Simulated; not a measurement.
# CoSi (P2_13): mode 5 E against volume, fitted and tested on a withheld row

The database entry behind the starting cell differs from later determinations by our own check (0.1 to 0.3 % short, probably kX units), so it need not match the best structure at ambient conditions.

System: CoSi (P2_13), 4 Si and 4 Co in the cell. From the study “CoSi (P2_13): zone-centre modes under pressure”.

Method: DFT PBEsol, scalar-relativistic, plane waves, PAW; PAW set soft_1. Settings shared by all rows: cutoff 420 eV, 8×8×8 k-mesh. These are harmonic frequencies at zero temperature: anharmonic shifts, linewidths and thermal expansion are left out. The runs are without spin polarisation, although Co often carries a moment. The PAW files were made for PBE; the program adapts parts of them to the functional of the run, but their partial waves stay those of PBE, an approximation that was not tested in this session. Only the zone centre was solved, so an instability at another wavevector cannot show here.

Each mode is tracked from rest by its pattern, and modes that stay within 0.3 cm⁻¹ of each other stand once; shape and atoms are relaxed in each cell where symmetry leaves them free; all runs use 8×8×8 k points and Methfessel-Paxton smearing of 0.2 eV.

Computed values, one withheld:

```csv
volume (Å³/atom),mode 5 E (cm⁻¹)
9.4904,246.86
9.7013,240.69
9.9122,234.70
10.123,228.88
10.334,223.21
10.439,220.44
10.545,?
10.756,212.30
10.967,207.01
11.178,201.80
```

Q: Choose a law, fit it, and give the withheld mode 5 E (volume = 10.545 Å³/atom).

**Law.** A mode obeys ln ω = const − γ ln V where its Grüneisen parameter γ is constant; over this range γ drifts, so a cubic in u = ln(V/10.439) is fitted. In symbols, ln ω = c0 + c1 u + c2 u² + c3 u³, with mode 5 E in cm⁻¹.

**Fit.** Least squares on 9 rows gives c0 = 5.3957, c1 = -1.2399, c2 = -0.66599 and c3 = -1.2502.

```csv
volume (Å³/atom),ln ω,computed,fit,computed − fit
9.4904,5.5088,246.86,246.869,-0.009
9.7013,5.4835,240.69,240.684,0.006
9.9122,5.4583,234.70,234.696,0.004
10.123,5.4332,228.88,228.885,-0.005
10.334,5.4081,223.21,223.222,-0.012
10.439,5.3956,220.44,220.456,-0.016
10.756,5.3580,212.30,212.295,0.005
10.967,5.3328,207.01,207.006,0.004
11.178,5.3073,201.80,201.820,-0.020
```

At u = 0 the slope gives γ = −c1 = 1.24, and γ changes by −2 c2 = 1.33 per unit of ln V.

**Prediction.** At volume = 10.545 Å³/atom, the fit gives ln ω = 5.3831, so the law predicts 217.697 cm⁻¹. The computed value is 217.69 cm⁻¹, within one unit of its last digit of the prediction. The row lies between fitted rows, so this is an interpolation.

Wall times in the study that this comes from, which may hold more runs than are used here (PBEsol, CoSi, 8 atoms, k-mesh 8×8×8, cutoff 420 eV), all on 4 threads of Intel Xeon Platinum 8259CL at 2.50GHz (Skylake/Cascade Lake), shared host:

| run | runs | wall time |
| --- | --- | --- |
| cell relaxation | 2 | 27 to 47 s each |
| DFPT phonons | 10 | 2.6 to 3.1 min each |
| relaxation of atoms | 9 | 21 to 40 s each |

[Logs are printed without paths, hosts, clocks, repeated set-up lines and the standing remarks that a program may print on its own settings, such as how far it seeks lower states.]

[Hosts, paths, dates, database ids (printed as entryN), source tags and the programs' standing remarks are cut or masked in the printed files.]
